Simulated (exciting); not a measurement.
# ZrO2: the Zr L₃ edge from the Bethe–Salpeter equation

Wanted: the near-edge spectrum and the bound core excitons at the Zr L₃ edge of ZrO2.

Program: exciting sodium. Level of theory: X-ray absorption, core-level Bethe-Salpeter equation, exchange and statically screened direct term, Tamm-Dancoff, all-electron LAPW+lo PBEsol. Results are calculated unless marked as measured.

Most raw output is cut from this account.

## Step 1: The starting structure

It takes space group P2_1/c (No. 14, monoclinic). The conventional cell has a = 5.149 Å, b = 5.202 Å, c = 5.323 Å, α = 90.00°, β = 99.16°, γ = 90.00°. Nearest to Zr lie 7 O at 2.05 to 2.27 Å. Nearest to O lie 3 Zr at 2.05 to 2.16 Å. O has 4 Zr at 2.15 to 2.27 Å nearest. Farther neighbours and most contacts between anions are not listed.

As a file:

```xyz
12
Lattice="5.1487 0.0000 0.0000 0.0000 5.2023 0.0000 -0.8478 0.0000 5.2552" Properties=species:S:1:pos:R:3 pbc="T T T"
Zr    0.8210    2.3946    3.7259
Zr    3.0560    4.9958    4.1568
Zr    3.4799    2.8077    1.5293
Zr    1.2449    0.2065    1.0983
O    -0.3601    0.8766    4.4474
O     4.2372    3.4777    3.4353
O     4.6611    4.3257    0.8077
O     0.0637    1.7246    1.8199
O     1.4816    3.8710    5.1459
O     2.3954    1.2699    2.7369
O     2.8193    1.3313    0.1093
O     1.9055    3.9324    2.5183
```

Differences between curves are given as r.m.s. difference over r.m.s. height.

## Step 2: The self-consistent potential

The species files are the program's own, with muffin-tin radii set in the input.

File input.xml:

```
<input>
  <title>ZrO2</title>
  <structure speciespath="." autormt="false" epslat="1.0e-5">
    <crystal>
      <basevect>9.7296328961 0.0000000000 0.0000000000</basevect>
      <basevect>0.0000000000 9.8309222163 0.0000000000</basevect>
      <basevect>-1.6020376284 0.0000000000 9.9308107854</basevect>
    </crystal>
    <species speciesfile="Zr.xml" rmt="2.183">
      <atom coord="0.2762000000 0.4603000000 0.7090000000"/>
      <atom coord="0.7238000000 0.9603000000 0.7910000000"/>
      <atom coord="0.7238000000 0.5397000000 0.2910000000"/>
      <atom coord="0.2762000000 0.0397000000 0.2090000000"/>
    </species>
    <species speciesfile="O.xml" rmt="1.583">
      <atom coord="0.0694000000 0.1685000000 0.8463000000"/>
      <atom coord="0.9306000000 0.6685000000 0.6537000000"/>
      <atom coord="0.9306000000 0.8315000000 0.1537000000"/>
      <atom coord="0.0694000000 0.3315000000 0.3463000000"/>
      <atom coord="0.4490000000 0.7441000000 0.9792000000"/>
      <atom coord="0.5510000000 0.2441000000 0.5208000000"/>
      <atom coord="0.5510000000 0.2559000000 0.0208000000"/>
      <atom coord="0.4490000000 0.7559000000 0.4792000000"/>
    </species>
  </structure>
  <groundstate do="fromscratch" xctype="GGA_PBE_SOL" ngridk="3 3 3" rgkmax="6.5" gmaxvr="14" nempty="8" swidth="0.001" maxscl="100" epsengy="1e-5"/>
</input>
```

The run is started by

```console
> OMP_NUM_THREADS=1 mpirun -n 2 exciting
```

Run time: 6.2 min. Hardware: 2 MPI ranks of Arm Neoverse V1, shared host.

The mesh shows a gap of 3.71 eV. Core levels (Dirac, from the valence top):

```
atom  level  energy (eV)
  Zr  2s1/2      -2459.9
  Zr  2p1/2      -2251.6
  Zr  2p3/2      -2165.8
  Zr  3s1/2       -397.0
  Zr  3p1/2       -319.4
  Zr  3p3/2       -305.8
  Zr  3d3/2       -169.0
  Zr  3d5/2       -166.5
   O  1s1/2       -501.9
```

## Step 3: A richer basis for the empty states

Each species file gets more local orbitals, built from u and its energy derivative at 0.15 Ha and u at 0.9 Ha.

input.xml is that of step 2.

File SPECIES.xml, added lines:

```
<lo l="L">  <!-- L = 0, 1, 2 -->
  <wf matchingOrder="0" trialEnergy="0.1500" searchE="false"/>
  <wf matchingOrder="1" trialEnergy="0.1500" searchE="false"/>
  <wf matchingOrder="0" trialEnergy="0.9000" searchE="false"/>
</lo>
```

The run is started by

```console
> OMP_NUM_THREADS=1 mpirun -n 2 exciting
```

The job ended after 7.3 min (2 MPI ranks).

Against the first ground state the total energy moves by -8 meV an atom and the gap by 0.00 eV.

## Step 4: Screening, kernels and BSE for Zr atom 1

The absorber has 2 O at 2.05 Å, 3 O at 2.15 Å, 1 O at 2.24 Å and 1 O at 2.27 Å (7-fold, site symmetry 1).

input.xml, as its differences from that of step 3:

```diff
@@ -25,3 +25,19 @@
   </structure>
-  <groundstate do="fromscratch" xctype="GGA_PBE_SOL" ngridk="3 3 3" rgkmax="6.5" gmaxvr="14" nempty="8" swidth="0.001" maxscl="100" epsengy="1e-5"/>
+  <groundstate do="skip" xctype="GGA_PBE_SOL" ngridk="3 3 3" rgkmax="6.5" gmaxvr="14" nempty="8" swidth="0.001" maxscl="100" epsengy="1e-5"/>
+  <xs xstype="BSE" ngridk="3 2 2" ngridq="3 2 2" vkloff="0.097 0.273 0.493" rgkmax="6.5" nempty="71" gqmax="3" lmaxapwwf="5" lmaxemat="3" broad="0.02903" tevout="true">
+    <energywindow intv="79.287 80.904" points="439"/>
+    <screening screentype="full" nempty="103"/>
+    <BSE xas="true" xasspecies="1" xasatom="1" xasedge="L3" bsetype="singlet" nstlxas="1 67"/>
+    <qpointset>
+      <qpoint>0 0 0</qpoint>
+    </qpointset>
+    <plan>
+      <doonly task="xsgeneigvec"/>
+      <doonly task="writepmatxs"/>
+      <doonly task="scrgeneigvec"/>
+      <doonly task="scrwritepmat"/>
+      <doonly task="screen"/>
+      <doonly task="scrcoulint"/>
+    </plan>
+  </xs>
 </input>
```

File input.xml for the exchange start (cutoff and plan only):

```
  gqmax="2"
  <plan>
    <doonly task="exccoulint"/>
  </plan>
```

File input.xml for the last start (plan only):

```
  <plan>
    <doonly task="bse"/>
  </plan>
```

The run is started by

```console
> OMP_NUM_THREADS=1 mpirun -n 2 exciting
> OMP_NUM_THREADS=1 mpirun -n 2 exciting
> OMP_NUM_THREADS=2 exciting
```

It took 28 min on 2 MPI ranks.

Wall time by task: xsgeneigvec 34 s, writepmatxs 14 s, scrgeneigvec 33 s, scrwritepmat 12 s, screen 7.1 min, scrcoulint 5.6 min, exccoulint 13 min, bse 33 s.

The Zr L₃ spectrum of Zr atom 1 (energy from the Kohn–Sham onset, core level to the lowest empty state found on the meshes used, 2169.50 eV; the shifted mesh sets it, since it comes nearer the band minimum than the ground-state mesh; Im ε scaled to the maximum of the singlet run; cut below the end of the band set):

```
E (eV)  isotropic  ε ∥ x  ε ∥ y  ε ∥ z
  -9.5       0.02   0.02   0.02   0.02
  -9.0       0.03   0.03   0.03   0.03
  -8.5       0.03   0.03   0.03   0.03
  -8.0       0.04   0.04   0.04   0.04
  -7.5       0.05   0.05   0.05   0.04
  -7.0       0.06   0.06   0.06   0.05
  -6.5       0.07   0.07   0.07   0.07
  -6.0       0.09   0.10   0.09   0.09
  -5.5       0.12   0.13   0.12   0.12
  -5.0       0.18   0.19   0.18   0.17
  -4.5       0.28   0.30   0.28   0.26
  -4.0       0.48   0.53   0.47   0.44
  -3.5       0.82   0.90   0.81   0.75
  -3.0       1.00   1.00   0.99   0.99
  -2.5       0.91   0.81   0.89   1.03
  -2.0       0.88   0.74   0.84   1.05
  -1.5       0.85   0.77   0.83   0.95
  -1.0       0.92   0.92   0.93   0.91
  -0.5       0.75   0.81   0.79   0.66
   0.0       0.52   0.56   0.56   0.45
   0.5       0.38   0.40   0.40   0.32
   1.0       0.28   0.29   0.30   0.25
   1.5       0.21   0.22   0.23   0.19
   2.0       0.17   0.17   0.18   0.15
   2.5       0.14   0.14   0.14   0.13
   3.0       0.12   0.12   0.12   0.11
   3.5       0.10   0.11   0.10   0.09
   4.0       0.09   0.10   0.09   0.08
   4.5       0.08   0.08   0.08   0.08
   5.0       0.07   0.07   0.07   0.07
   5.5       0.06   0.07   0.06   0.07
   6.0       0.06   0.07   0.06   0.07
   6.5       0.06   0.07   0.06   0.07
   7.0       0.06   0.07   0.05   0.06
   7.5       0.06   0.07   0.05   0.06
   8.0       0.06   0.07   0.06   0.06
   8.5       0.07   0.07   0.06   0.07
   9.0       0.07   0.07   0.07   0.07
   9.5       0.07   0.07   0.07   0.07
  10.0       0.07   0.07   0.07   0.07
  10.5       0.07   0.07   0.08   0.07
  11.0       0.07   0.07   0.08   0.07
  11.5       0.07   0.07   0.08   0.07
  12.0       0.07   0.07   0.08   0.08
  12.5       0.07   0.07   0.08   0.08
  13.0       0.08   0.07   0.08   0.08
  13.5       0.08   0.07   0.08   0.09
  14.0       0.09   0.08   0.09   0.09
  14.5       0.09   0.08   0.09   0.09
  15.0       0.08   0.08   0.09   0.09
  15.5       0.08   0.08   0.09   0.09
  16.0       0.08   0.08   0.08   0.08
  16.5       0.08   0.08   0.08   0.08
  17.0       0.07   0.07   0.08   0.07
  17.5       0.07   0.07   0.07   0.07
  18.0       0.07   0.07   0.07   0.07
  18.5       0.06   0.07   0.06   0.06
  19.0       0.06   0.07   0.06   0.06
  19.5       0.06   0.07   0.06   0.06
  20.0       0.06   0.07   0.06   0.06
  20.5       0.06   0.07   0.05   0.06
  21.0       0.06   0.07   0.05   0.05
  21.5       0.06   0.07   0.05   0.05
  22.0       0.06   0.06   0.05   0.05
```

Maxima (height): -3.1 eV (1.00) and -1.1 eV (0.92).

The Hamiltonian has 3216 rows. The lowest groups of eigenvalues and the brightest ones, on the scale above. Core spinors bring spin-forbidden partners, so dark means forbidden by spin or by symmetry, and the shifted mesh splits states that symmetry would keep together:

```
energy (eV)  states within 10 meV  relative strength
     -3.248                     2               1.00
     -3.231                     2               0.35
     -3.107                     2               0.90
     -3.091                     2               0.31
     -2.114                     2               0.95
     -2.098                     2               0.33
     -1.027                     2               0.86
     -0.819                     2               0.70
```

## Step 5: Independent particles

input.xml, as its differences from that of step 4:

```diff
@@ -29,3 +29,3 @@
     <screening screentype="full" nempty="103"/>
-    <BSE xas="true" xasspecies="1" xasatom="1" xasedge="L3" bsetype="singlet" nstlxas="1 67"/>
+    <BSE xas="true" xasspecies="1" xasatom="1" xasedge="L3" bsetype="IP" nstlxas="1 67"/>
     <qpointset>
@@ -34,8 +34,3 @@
     <plan>
-      <doonly task="xsgeneigvec"/>
-      <doonly task="writepmatxs"/>
-      <doonly task="scrgeneigvec"/>
-      <doonly task="scrwritepmat"/>
-      <doonly task="screen"/>
-      <doonly task="scrcoulint"/>
+      <doonly task="bse"/>
     </plan>
```

The run is started by

```console
> OMP_NUM_THREADS=2 exciting
```

It took 3 s on 2 threads.

Maxima (height): 1.9 eV (0.68) and 16.9 eV (0.13). The spectrum differs from the singlet run by 106 % r.m.s. Moving the earlier curve by +4.8 eV leaves 29 %. The highest maximum lies at 1.9 eV (0.68), against -3.1 eV (1.00).

## Step 6: Exchange alone

input.xml, as its differences from that of step 5:

```diff
@@ -29,3 +29,3 @@
     <screening screentype="full" nempty="103"/>
-    <BSE xas="true" xasspecies="1" xasatom="1" xasedge="L3" bsetype="IP" nstlxas="1 67"/>
+    <BSE xas="true" xasspecies="1" xasatom="1" xasedge="L3" bsetype="RPA" nstlxas="1 67"/>
     <qpointset>
```

The run is started by

```console
> OMP_NUM_THREADS=2 exciting
```

Run time: 34 s. Hardware: 2 threads.

Maxima (height): 1.9 eV (0.68) and 16.9 eV (0.13). The spectrum is that of the independent-particle run within 1 %.

## Step 7: A changed run

In this try the input is made faulty on purpose, to show what that does.

input.xml, as its differences from that of step 6:

```diff
@@ -26,6 +26,6 @@
   <groundstate do="skip" xctype="GGA_PBE_SOL" ngridk="3 3 3" rgkmax="6.5" gmaxvr="14" nempty="8" swidth="0.001" maxscl="100" epsengy="1e-5"/>
-  <xs xstype="BSE" ngridk="3 2 2" ngridq="3 2 2" vkloff="0.097 0.273 0.493" rgkmax="6.5" nempty="71" gqmax="3" lmaxapwwf="5" lmaxemat="3" broad="0.02903" tevout="true">
+  <xs xstype="BSE" ngridk="3 2 2" ngridq="3 2 2" vkloff="0.097 0.273 0.493" rgkmax="6.5" nempty="5" gqmax="3" lmaxapwwf="5" lmaxemat="3" broad="0.02903" tevout="true">
     <energywindow intv="79.287 80.904" points="439"/>
     <screening screentype="full" nempty="103"/>
-    <BSE xas="true" xasspecies="1" xasatom="1" xasedge="L3" bsetype="RPA" nstlxas="1 67"/>
+    <BSE xas="true" xasspecies="1" xasatom="1" xasedge="L3" bsetype="singlet" nstlxas="1 1"/>
     <qpointset>
@@ -34,3 +34,4 @@
     <plan>
-      <doonly task="bse"/>
+      <doonly task="writepmatxs"/>
+      <doonly task="scrcoulint"/>
     </plan>
```

File input.xml for the exchange start (cutoff and plan only):

```
  gqmax="2"
  <plan>
    <doonly task="exccoulint"/>
  </plan>
```

File input.xml for the last start (plan only):

```
  <plan>
    <doonly task="bse"/>
  </plan>
```

The run is started by

```console
> OMP_NUM_THREADS=1 mpirun -n 2 exciting
> OMP_NUM_THREADS=1 mpirun -n 2 exciting
> OMP_NUM_THREADS=2 exciting
```

Wall time 2.5 min (2 MPI ranks).

The input has a fault: far too few conduction bands in the BSE. The spectrum differs from the singlet run by 97 % r.m.s. The highest maximum lies at -0.8 eV (0.07), against -3.1 eV (1.00). The first bright state moves from -3.25 to -0.90 eV. Transitions to the missing bands are absent and can't mix into the lines that are left.

```
E (eV)  first run  this run
  -9.0       0.03      0.00
  -8.0       0.04      0.00
  -7.0       0.06      0.00
  -6.0       0.09      0.00
  -5.0       0.18      0.00
  -4.0       0.48      0.00
  -3.0       1.00      0.01
  -2.0       0.88      0.02
  -1.0       0.92      0.06
   0.0       0.52      0.04
   1.0       0.28      0.01
   2.0       0.17      0.01
   3.0       0.12      0.00
   4.0       0.09      0.00
   5.0       0.07      0.00
   6.0       0.06      0.00
   7.0       0.06      0.00
   8.0       0.06      0.00
   9.0       0.07      0.00
  10.0       0.07      0.00
  11.0       0.07      0.00
  12.0       0.07      0.00
  13.0       0.08      0.00
  14.0       0.09      0.00
  15.0       0.08      0.00
  16.0       0.08      0.00
  17.0       0.07      0.00
  18.0       0.07      0.00
  19.0       0.06      0.00
  20.0       0.06      0.00
  21.0       0.06      0.00
  22.0       0.06      0.00
```

## Step 8: Shipped basis

Changed against the first singlet run: added local orbitals (Ha) from 0.9 to none.

input.xml, as its differences from that of step 7:

```diff
@@ -26,6 +26,6 @@
   <groundstate do="skip" xctype="GGA_PBE_SOL" ngridk="3 3 3" rgkmax="6.5" gmaxvr="14" nempty="8" swidth="0.001" maxscl="100" epsengy="1e-5"/>
-  <xs xstype="BSE" ngridk="3 2 2" ngridq="3 2 2" vkloff="0.097 0.273 0.493" rgkmax="6.5" nempty="5" gqmax="3" lmaxapwwf="5" lmaxemat="3" broad="0.02903" tevout="true">
-    <energywindow intv="79.287 80.904" points="439"/>
+  <xs xstype="BSE" ngridk="3 2 2" ngridq="3 2 2" vkloff="0.097 0.273 0.493" rgkmax="6.5" nempty="71" gqmax="3" lmaxapwwf="5" lmaxemat="3" broad="0.02903" tevout="true">
+    <energywindow intv="79.288 80.905" points="439"/>
     <screening screentype="full" nempty="103"/>
-    <BSE xas="true" xasspecies="1" xasatom="1" xasedge="L3" bsetype="singlet" nstlxas="1 1"/>
+    <BSE xas="true" xasspecies="1" xasatom="1" xasedge="L3" bsetype="singlet" nstlxas="1 67"/>
     <qpointset>
@@ -34,3 +34,7 @@
     <plan>
+      <doonly task="xsgeneigvec"/>
       <doonly task="writepmatxs"/>
+      <doonly task="scrgeneigvec"/>
+      <doonly task="scrwritepmat"/>
+      <doonly task="screen"/>
       <doonly task="scrcoulint"/>
```

File input.xml for the exchange start (cutoff and plan only):

```
  gqmax="2"
  <plan>
    <doonly task="exccoulint"/>
  </plan>
```

The run is started by

```console
> OMP_NUM_THREADS=1 mpirun -n 2 exciting
> OMP_NUM_THREADS=1 mpirun -n 2 exciting
```

It took 16 min on 2 MPI ranks.

The run was cut off at its time limit.

## Step 9: From independent particles to the full kernel

```
  level  curve passes 0.15 (eV)  highest maximum (eV)  its height
     IP                    -0.7                   1.9        0.68
    RPA                    -0.7                   1.9        0.68
singlet                    -5.2                  -3.1        1.00
```

```
E (eV)    IP   RPA  singlet
  -9.0  0.01  0.01     0.03
  -8.0  0.01  0.01     0.04
  -7.0  0.01  0.01     0.06
  -6.0  0.02  0.02     0.09
  -5.0  0.02  0.02     0.18
  -4.0  0.03  0.03     0.48
  -3.0  0.04  0.04     1.00
  -2.0  0.06  0.06     0.88
  -1.0  0.12  0.12     0.92
   0.0  0.29  0.29     0.52
   1.0  0.58  0.58     0.28
   2.0  0.68  0.68     0.17
   3.0  0.64  0.64     0.12
   4.0  0.60  0.60     0.09
   5.0  0.53  0.53     0.07
   6.0  0.37  0.37     0.06
   7.0  0.21  0.21     0.06
   8.0  0.14  0.14     0.06
   9.0  0.11  0.11     0.07
  10.0  0.11  0.11     0.07
  11.0  0.10  0.10     0.07
  12.0  0.11  0.11     0.07
  13.0  0.11  0.11     0.08
  14.0  0.11  0.11     0.09
  15.0  0.12  0.12     0.08
  16.0  0.12  0.12     0.08
  17.0  0.13  0.13     0.07
  18.0  0.12  0.12     0.07
  19.0  0.11  0.11     0.06
  20.0  0.11  0.11     0.06
  21.0  0.10  0.10     0.06
  22.0  0.10  0.10     0.06
```

## Step 10: Outcome

```yaml
absorber_and_edge: Zr L₃, atom 1
surroundings: 2 O at 2.05 Å, 3 O at 2.15 Å, 1 O at 2.24 Å and 1 O at 2.27 Å (7-fold, site symmetry 1)
first_bright_state: -3.25 eV from the Kohn–Sham onset, on this mesh
highest_maximum: -3.1 eV
cost_of_the_bse_run: 28 min on 2 MPI ranks of Arm Neoverse V1, shared host; the last task ran on as many threads
```

Is a core exciton bound? Yes on this mesh: the first bright state (over 5 % of the brightest) lies at -3.25 eV from the Kohn–Sham onset. Exchange alone changes the independent-particle spectrum by 0.1 % r.m.s. A mesh of 12 points doesn't converge binding energies, and fine structure above the first lines is partly noise of the mesh. Exchange and the short-range direct term aren't converged in the kernel cutoff. The zero comes from the shifted mesh, which comes near the band minimum without meeting it. The conduction states carry no spin here, so the exchange coupling to the spinor core hole is only partly held. This core level is treated alone, with no coupling to its spin–orbit partner. The Kohn–Sham onset, 2169 eV, is no photon energy (tabulated edge of the element: 2223 eV): the scale needs a rigid shift. No quasiparticle correction widens the gap or stretches the bands. Vibrations and energy-dependent lifetimes are left out. The structure is a published determination, not relaxed.

[Logs are printed without paths, hosts, clocks, repeated set-up lines and the standing remarks that a program may print on its own settings, such as how far it seeks lower states.]

[Hosts, paths, dates, database ids (printed as entryN), source tags and the programs' standing remarks are cut or masked in the printed files.]
